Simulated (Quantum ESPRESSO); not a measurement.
# Band extrema and thermoelectric coefficients of ZnCdS2, part 4 of 7

Aim: where do the bands of ZnCdS2 have their extrema, how heavy are electrons and holes, and what Seebeck coefficient follows?

Quantum ESPRESSO 7.5; DFT LDA, scalar-relativistic, plane waves, GBRV ultrasoft pseudopotentials.

So far, gap on the ground-state mesh (eV): step 2 (a first look on a coarse mesh) 1.03; step 3 (relaxing the structure) 1.27. The relaxed cell has a = 3.885, c = 6.461 Å (conventional setting).

**5. Bands over the whole zone**

A mesh of 18×18×8 points at fixed density shows where the extrema lie and feeds the interpolation.

The input, nscf.in:

```
&control
  verbosity = 'high'
   calculation = 'nscf'
   prefix = 'x'
   outdir = './tmp'
   pseudo_dir = './pseudo'
/
&system
  nbnd = 32
   ibrav = 0
   nat = 4
   ntyp = 3
   ecutwfc = 45.0
   ecutrho = 270.0
   occupations = 'fixed'
/
&electrons
  diago_full_acc = .true.
  diago_thr_init = 1.0d-9
   conv_thr = 1.0d-12
   mixing_beta = 0.7
   electron_maxstep = 100
/
ATOMIC_SPECIES
 Zn     65.3800  Zn.upf
 Cd    112.4140  Cd.upf
 S      32.0600  S.upf
CELL_PARAMETERS angstrom
     3.884714198    0.000000000    0.000000000
    -1.942357099    3.364261182    0.000000000
     0.000000000    0.000000000    6.461391916
ATOMIC_POSITIONS crystal
 Zn     0.000000000   0.000000000   0.998975194
 Cd     0.333333333   0.666666667   0.508112944
 S      0.333333333   0.666666667   0.891995653
 S      0.000000000   0.000000000   0.352916208
K_POINTS automatic
 18 18 8 0 0 0
```

Command:

```bash
$ OMP_NUM_THREADS=1 mpirun -n 4 pw.x -nk 4 -in nscf.in > nscf.out
```

The program printed:

```text
[banner, memory and clock lines left out]
Program PWSCF v.7.5

     Atomic positions and unit cell read from directory:
     ./tmp/x.save/

     Message from routine setup:
     using ibrav=0 with symmetry is DISCOURAGED, use correct ibrav instead

     G-vector sticks info

     bravais-lattice index     =            0
     lattice parameter (alat)  =       7.3410  a.u.
     unit-cell volume          =     569.8643 (a.u.)^3
     number of atoms/cell      =            4
     number of atomic types    =            3
     number of electrons       =        44.00
     number of Kohn-Sham states=           32
     kinetic-energy cutoff     =      45.0000  Ry
     charge density cutoff     =     270.0000  Ry
     Exchange-correlation=  SLA  PZ   NOGX NOGC
                           (   1   1   0   0   0   0   0)

     celldm(1)=   7.341046  celldm(2)=   0.000000  celldm(3)=   0.000000
     celldm(4)=   0.000000  celldm(5)=   0.000000  celldm(6)=   0.000000

     crystal axes: (cart. coord. in units of alat)
               a(1) = (   1.000000   0.000000   0.000000 )
               a(2) = (  -0.500000   0.866025   0.000000 )
               a(3) = (   0.000000   0.000000   1.663286 )

     reciprocal axes: (cart. coord. in units 2 pi/alat)
               b(1) = (  1.000000  0.577350 -0.000000 )
               b(2) = (  0.000000  1.154701  0.000000 )
               b(3) = (  0.000000 -0.000000  0.601219 )

     PseudoPot. # 1 for Zn read from file:
     ./pseudo/Zn.upf
     Pseudo is Ultrasoft, Zval = 20.0
     Using radial grid of  943 points,  6 beta functions with:
                l(1) =   0
                l(2) =   0
                l(3) =   1
                l(4) =   1
                l(5) =   2
                l(6) =   2
     Q(r) pseudized with  8 coefficients,  rinner =    1.100   1.100   1.100
                                                       1.100   1.100

     PseudoPot. # 2 for Cd read from file:
     ./pseudo/Cd.upf
     Pseudo is Ultrasoft + core correction, Zval = 12.0
     Using radial grid of  889 points,  6 beta functions with:
                l(1) =   0
                l(2) =   0
                l(3) =   1
                l(4) =   1
                l(5) =   2
                l(6) =   2
     Q(r) pseudized with  6 coefficients,  rinner =    1.000   1.000   1.000
                                                       1.000   1.000

     PseudoPot. # 3 for S  read from file:
     ./pseudo/S.upf
     Pseudo is Ultrasoft + core correction, Zval =  6.0
     Using radial grid of  907 points,  6 beta functions with:
                l(1) =   0
                l(2) =   0
                l(3) =   1
                l(4) =   1
                l(5) =   2
                l(6) =   2
     Q(r) pseudized with  8 coefficients,  rinner =    1.300   1.300   1.300
                                                       1.300   1.300

     atomic species   valence    mass     pseudopotential
     Zn               20.00    65.38000     Zn( 1.00)
     Cd               12.00   112.41400     Cd( 1.00)
     S                 6.00    32.06000     S ( 1.00)

      6 Sym. Ops. (no inversion) found

   Cartesian axes

     site n.     atom                  positions (alat units)
         1        Zn     tau(   1) = (   0.0000000   0.0000000   1.6615818  )
         2        Cd     tau(   2) = (  -0.0000000   0.5773503   0.8451373  )
         3        S      tau(   3) = (  -0.0000000   0.5773503   1.4836442  )
         4        S      tau(   4) = (   0.0000000   0.0000000   0.5870007  )

   Crystallographic axes

     site n.     atom                  positions (cryst. coord.)
         1        Zn     tau(   1) = (  0.0000000  0.0000000  0.9989752  )
         2        Cd     tau(   2) = (  0.3333333  0.6666667  0.5081129  )
         3        S      tau(   3) = (  0.3333333  0.6666667  0.8919957  )
         4        S      tau(   4) = (  0.0000000  0.0000000  0.3529162  )

     number of k points=   266
                       cart. coord. in units 2pi/alat
        k(    1) = (   0.0000000   0.0000000   0.0000000), wk =   0.0007716
        k(    2) = (   0.0000000   0.0000000   0.0751524), wk =   0.0015432
        k(    3) = (   0.0000000   0.0000000   0.1503049), wk =   0.0015432
        k(    4) = (   0.0000000   0.0000000   0.2254573), wk =   0.0015432
        k(    5) = (   0.0000000   0.0000000  -0.3006097), wk =   0.0007716
        k(    6) = (   0.0000000   0.0641500   0.0000000), wk =   0.0046296
        [...]

                       cryst. coord.
        k(    1) = (   0.0000000   0.0000000   0.0000000), wk =   0.0007716
        k(    2) = (   0.0000000   0.0000000   0.1250000), wk =   0.0015432
        k(    3) = (   0.0000000   0.0000000   0.2500000), wk =   0.0015432
        k(    4) = (   0.0000000   0.0000000   0.3750000), wk =   0.0015432
        k(    5) = (   0.0000000   0.0000000  -0.5000000), wk =   0.0007716
        k(    6) = (   0.0000000   0.0555556   0.0000000), wk =   0.0046296
        [...]

     Dense  grid:    42645 G-vectors     FFT dimensions: (  40,  40,  64)

     Smooth grid:    23297 G-vectors     FFT dimensions: (  32,  32,  54)

     Dynamical RAM for                 wfc:       1.42 MB

     Dynamical RAM for     wfc (w. buffer):       1.42 MB

     Dynamical RAM for           str. fact:       1.95 MB

     Dynamical RAM for           local pot:       0.00 MB

     Dynamical RAM for          nlocal pot:       3.19 MB

     Dynamical RAM for                qrad:       3.96 MB

     Dynamical RAM for          rho,v,vnew:       4.30 MB

     Dynamical RAM for           G-vectors:       2.62 MB

     Dynamical RAM for          h,s,v(r/c):       0.19 MB

     Dynamical RAM for          <psi|beta>:       0.04 MB

     Dynamical RAM for                 psi:       2.84 MB

     Dynamical RAM for                hpsi:       2.84 MB

     Dynamical RAM for                spsi:       2.84 MB

     Dynamical RAM for      wfcinit/wfcrot:       2.86 MB

     Dynamical RAM for           addusdens:      31.07 MB

     The potential is recalculated from file :
     ./tmp/x.save/charge-density

     negative rho (up, down):  2.003E-02 0.000E+00
     Starting wfcs are   30 randomized atomic wfcs +    2 random wfcs

     Band Structure Calculation
     Davidson diagonalization with overlap

     Computing kpt #:     1  of    67 on this pool

     Computing kpt #:     2  of    67 on this pool

     Computing kpt #:     3  of    67 on this pool

     Computing kpt #:     4  of    67 on this pool

     Computing kpt #:     5  of    67 on this pool

     Computing kpt #:     6  of    67 on this pool

     Computing kpt #:     7  of    67 on this pool

     Computing kpt #:     8  of    67 on this pool

     Computing kpt #:     9  of    67 on this pool

     Computing kpt #:    10  of    67 on this pool

     Computing kpt #:    11  of    67 on this pool

     Computing kpt #:    12  of    67 on this pool

     Computing kpt #:    13  of    67 on this pool

     Computing kpt #:    14  of    67 on this pool

     Computing kpt #:    15  of    67 on this pool

     Computing kpt #:    16  of    67 on this pool

[...]
c_bands:  1 eigenvalues not converged

[...]
Computing kpt #:    60  of    67 on this pool

     Computing kpt #:    61  of    67 on this pool

     Computing kpt #:    62  of    67 on this pool

     Computing kpt #:    63  of    67 on this pool

     Computing kpt #:    64  of    67 on this pool

     Computing kpt #:    65  of    67 on this pool

     Computing kpt #:    66  of    67 on this pool

     Computing kpt #:    67  of    67 on this pool

     ethr =  1.00E-09,  avg # of iterations = 51.5

     End of band structure calculation

          k = 0.0000 0.0000 0.0000 (  2925 PWs)   bands (ev):

  -117.7348 -72.3689 -72.3671 -72.3671  -6.5313  -5.6954  -1.2920  -1.2920
    -1.0764  -0.8201  -0.8201   0.0075   0.0075   0.4040   0.4095   0.4095
     1.2184   5.5806   5.5806   6.3945   6.6996   6.6996   7.9660   9.5208
    12.6885  12.6885  12.7967  14.3426  14.3426  15.0551  16.4892  16.4892

          k = 0.0000 0.0000 0.0752 (  2900 PWs)   bands (ev):

  -117.7348 -72.3688 -72.3671 -72.3671  -6.5081  -5.7235  -1.2921  -1.2921
    -1.1071  -0.8208  -0.8208   0.0081   0.0081   0.2805   0.4094   0.4094
     1.4917   5.6069   5.6069   6.0112   6.6663   6.6663   8.3030   9.5499
    12.6531  12.7067  12.7067  14.2490  14.2490  14.8937  16.6298  16.6298

          k = 0.0000 0.0000 0.1503 (  2900 PWs)   bands (ev):

  -117.7348 -72.3688 -72.3671 -72.3671  -6.4439  -5.7996  -1.2924  -1.2924
    -1.1787  -0.8224  -0.8224   0.0093   0.0093   0.1174   0.4092   0.4092
     2.0765   5.2671   5.6780   5.6780   6.5786   6.5786   8.8604   9.6561
    12.3406  12.7603  12.7603  14.0323  14.0323  14.4888  17.0192  17.0192

          k = 0.0000 0.0000 0.2255 (  2894 PWs)   bands (ev):

  -117.7348 -72.3688 -72.3671 -72.3671  -6.3594  -5.8961  -1.2927  -1.2927
    -1.2463  -0.8241  -0.8241   0.0106   0.0106   0.0226   0.4089   0.4089
     2.8008   4.4401   5.7657   5.7657   6.4743   6.4743   9.2188   9.8791
    12.0628  12.8344  12.8344  13.8147  13.8147  14.0542  17.5873  17.5873

     [... levels at further points cut ...]
          k =-0.2778-0.5453 0.2255 (  2927 PWs)   bands (ev):

  -117.7348 -72.3688 -72.3673 -72.3672  -5.5866  -5.5323  -1.1916  -0.9822
    -0.9254  -0.8225  -0.4815   0.1511   0.2657   0.3630   0.4133   0.6784
     1.6324   2.2349   3.2507   4.1636   4.8924   5.1531  10.7182  11.1351
    11.8335  12.7522  13.3751  14.0610  15.2290  16.0897  16.6872  17.3993

     highest occupied, lowest unoccupied level (ev):     6.6996    7.9660

     XML data file, pseudopotentials, collected wavefunctions
```

It took 74 s on 4 MPI ranks of Intel Xeon Platinum 8488C (Sapphire Rapids), shared host; peak memory 0.09 GiB; 4.9 min of CPU time.

This step gave:

* gap on the band mesh: 1.266 eV

(Part 4 of 7 ends here.)

[Launcher and loader lines and one remark on files are left out of these logs.]

[Logs are printed without paths, hosts, clocks, repeated set-up lines and the standing remarks that a program may print on its own settings, such as how far it seeks lower states.]

[Hosts, paths, dates, database ids (printed as entryN), source tags and the programs' standing remarks are cut or masked in the printed files.]
